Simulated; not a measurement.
# LiF (Griceite, Fm-3m) under uniaxial strain along [001], part 3 of 3

Wanted: the shifts of the zone-centre modes of LiF (Griceite, Fm-3m) with strain.

DFT LDA, scalar-relativistic, plane waves, PAW; PAW set soft_1.

So far, highest optical mode at the zone centre (no LO-TO term) (cm⁻¹): step 5 (zone-centre response at rest) 339; step 7 (strain 4 %) 371.

## (9) Zone-centre modes of the member: uniaxial strain of -4 % along [001]

The zone-centre modes follow for uniaxial strain of -4 % along [001], with the response to a field.

input.yaml

```yaml
crystal:
  lattice:
    - [0.0, 1.974548173, 1.8754808857]
    - [1.974548173, 0.0, 1.8754808857]
    - [1.974548173, 1.974548173, 0.0]
  atoms:
    - { symbol: Li, position: [0.0, 0.0, 0.0] }
    - { symbol: F, position: [0.5, 0.5, 0.5] }
kpoints:
  mp_grid: { grid: [12, 12, 12] }
hamiltonian:
  xc: lda
  pseudopotentials: { kind: paw, paw: { folder: soft_1 }, xc_functional: pbe }
scf:
  occupations: { method: fixed }
output:
  eigenvalues: true
phonons:
  method: dfpt
  dielectric: true
  rigid_motions: translations
```

Command:

```console
$ dft run input.yaml --threads 4 --pin off --max-ram 10240MiB --backend cpu --events-out ev --progress --plain --runs-dir out
```

Numbers of over 12 decimals in the logs are rounded to 6 here.

Output:

```text
[...]
Crystal: 2 atoms, lattice volume = 14.624 Å³
Basis set: ecut = 420 eV, 275 PW (Γ), exchange–correlation on 40×40×40 points (8 copies of the dense FFT grid, shifted against one another)
Bands: 9, of which v1, the nominal top of the filled ones, is band 5 counted from 1 (4 counted from 0)
Symmetry: 16 space group operations
k-points: 476 of 1728 (irreducible under 2 space group operations, time reversal used)
[...]
optical modes at Γ + LO–TO along q̂ = [1.0000, 0.0000, 0.0000]:
      ω (cm⁻¹)  modes    IR ((D/Å)²/amu)
[...]
optical modes at Γ + LO–TO along q̂ = [0.0000, 1.0000, 0.0000]:
      ω (cm⁻¹)  modes    IR ((D/Å)²/amu)
[...]
475.97      1             4.8693
        648.62      1             4.8950
  optical modes at Γ + LO–TO along q̂ = [0.0000, 0.0000, 1.0000]:
      ω (cm⁻¹)  modes    IR ((D/Å)²/amu)
        293.46      2             9.7900
        751.24      1             4.8693
[key lines of the parts left out:]
SCF converged after 7 iterations
Free energy (F): -998.690863 eV
Fermi energy:    1.541309 eV
```

Elapsed: 10 s, on 4 threads of Arm Neoverse V1, shared host; peak memory 0.46 GiB; 37 s of CPU time.

This step gave:

| Quantity | Value |
| --- | --- |
| sum-rule residual before enforcement | 8.67e-5 eV/Å² |
| miss of the charge sum rule | 2.38e-6 e |
| highest optical mode at the zone centre (no LO-TO term) | 476.0 cm⁻¹ |
| lowest optical zone-centre mode | 293.5 cm⁻¹ |
| mean high-frequency dielectric constant | 2.123 |
| largest Born charge (third of the trace) | 1.038 e |
| mean static dielectric constant | 8.694 |
| top of the zone-centre spectrum with the field | 751.2 cm⁻¹ |

Without the LO-TO term. Patterns of degenerate modes are one choice out of their space. Modes at Γ, with each element's share of the kinetic energy:

| mode | frequency (cm⁻¹) | symmetry | Li % | F % |
| --- | --- | --- | --- | --- |
| 1 | 0.0 | acoustic | 27 | 73 |
| 2 | 0.0 | acoustic | 27 | 73 |
| 3 | 0.0 | acoustic | 27 | 73 |
| 4 | 293.5 | Eu | 73 | 27 |
| 5 | 293.5 | Eu | 73 | 27 |
| 6 | 476.0 | A2u | 73 | 27 |

Transverse modes. Infrared lines, with heights relative to the strongest:

| position (cm⁻¹) | label | relative intensity |
| --- | --- | --- |
| 294 | Eu | 100 |
| 476 | A2u | 50 |

Without the LO-TO term the lowest optical mode is real, 293 cm⁻¹, and the highest lies at 476.0 cm⁻¹.

Between step 5 and this run (strain -4 %) the value for the highest optical mode at the zone centre (no LO-TO term) moves from 339 cm⁻¹ to 476 cm⁻¹ (+40 %).

## (10) The series together

The members are set side by side, also those not shown above.

Stress is positive in compression; energies are extrapolated to zero smearing, and E0 is that at rest; the axis is the direction of the strain; the edges not held and the atoms are relaxed in each cell. State of the crystal along the series:

| strain (%) | stress along the axis (GPa) | free strain along [100] (%) | free strain along [010] (%) | E - E0 (meV/atom) | gap on mesh (eV) | ε∞ along the axis | ε∞ across the axis, mean | ε0 along the axis | ε0 across the axis, mean | largest Born charge in size, a third of the trace (e) | top mode with the field, highest of q along x, y and z (cm⁻¹) |
| --- | --- | --- | --- | --- | --- | --- | --- | --- | --- | --- | --- |
| -4 | 6.819 | 1.071 | 1.071 | 5.935 | 9.842 | 2.102 | 2.134 | 5.237 | 10.42 | 1.038 | 751.2 |
| -3 | 4.813 | 0.7815 | 0.7815 | 3.21 | 9.816 | 2.107 | 2.13 | 5.762 | 9.688 | 1.038 | 728.2 |
| -2 | 3.02 | 0.5067 | 0.5067 | 1.374 | 9.785 | 2.111 | 2.126 | 6.406 | 9.101 | 1.039 | 706.8 |
| -1 | 1.422 | 0.2451 | 0.2451 | 0.3237 | 9.749 | 2.115 | 2.122 | 7.208 | 8.621 | 1.04 | 686.8 |
| 0 | -0.003897 | 0 | 0 | 0 | 9.709 | 2.118 | 2.118 | 8.227 | 8.227 | 1.04 | 668.2 |
| 1 | -1.264 | -0.2377 | -0.2377 | 0.2966 | 9.636 | 2.121 | 2.114 | 9.552 | 7.887 | 1.041 | 672.3 |
| 2 | -2.38 | -0.4642 | -0.4642 | 1.165 | 9.562 | 2.124 | 2.11 | 11.33 | 7.597 | 1.041 | 676 |
| 3 | -3.362 | -0.6803 | -0.6803 | 2.496 | 9.489 | 2.127 | 2.106 | 13.82 | 7.345 | 1.042 | 679.5 |
| 4 | -4.227 | -0.8863 | -0.8863 | 4.215 | 9.415 | 2.13 | 2.102 | 17.53 | 7.122 | 1.042 | 682.7 |

Without the LO-TO term; optical modes are counted from below at rest and tracked from member to member by their patterns, and modes that stay within 0.3 cm⁻¹ of each other stand once; labels, where given, are those at rest; the edges not held and the atoms are relaxed in each cell. Optical modes along the series:

| strain (%) | optical mode 1 T1u, singlet (cm⁻¹) | optical mode 2 T1u, doublet (cm⁻¹) |
| --- | --- | --- |
| -4 | 476 | 293.5 |
| -3 | 440.3 | 306.7 |
| -2 | 405.7 | 318.6 |
| -1 | 372 | 329.4 |
| 0 | 339.1 | 339.1 |
| 1 | 306.8 | 348.1 |
| 2 | 275 | 356.2 |
| 3 | 243.3 | 363.8 |
| 4 | 211.5 | 370.9 |

Value and slope at zero strain of a cubic (a lower polynomial where under five rows exist) through the rows within 2 % of rest. Slopes at rest:

| mode | frequency (cm⁻¹) | shift per percent of strain (cm⁻¹) | shift per GPa of compressive stress (cm⁻¹) |
| --- | --- | --- | --- |
| optical mode 1 T1u, singlet | 339.1 | -32.55 | 24.27 |
| optical mode 2 T1u, doublet | 339.1 | 9.29 | -6.93 |

## (11) Outcome

| Quantity | Value |
| --- | --- |
| members | 9 |
| highest optical mode at the zone centre (no LO-TO term), at rest | 339.1 cm⁻¹ |
| Young’s modulus along [001] | 134 GPa |
| optical mode 1 T1u, singlet, shift per percent | -32.55 cm⁻¹ |
| optical mode 2 T1u, doublet, shift per percent | 9.29 cm⁻¹ |

What this shows: The stress changes by 1.34 GPa for each percent, a Young’s modulus of 134 GPa along [001]. For each percent the free edge responds with -0.24 %. The strain lowers the symmetry: the level at 339.1 cm⁻¹ splits, into 476.0 and 293.5 cm⁻¹ at -4 %. The fastest shift in the table of slopes is -32.5 cm⁻¹ for each percent (optical mode 1 T1u, singlet), or 24.3 cm⁻¹ for each GPa of compressive stress. For small strain, the measured shift of a line that Raman or infrared light can see, divided by its slope, estimates the stress, if the state of stress is of this kind. For infrared-active modes these slopes hold for the transverse lines; longitudinal ones carry the field and shift otherwise. These are harmonic frequencies at zero temperature: anharmonic shifts, linewidths and thermal expansion are left out. The PAW files were made for PBE; the program adapts parts of them to the functional of the run, but their partial waves stay those of PBE, an approximation that was not tested in this session. Only the zone centre was solved, so an instability at another wavevector cannot show here.

[Logs are printed without paths, hosts, clocks, repeated set-up lines and the standing remarks that a program may print on its own settings, such as how far it seeks lower states.]

[Hosts, paths, dates, database ids (printed as entryN), source tags and the programs' standing remarks are cut or masked in the printed files.]
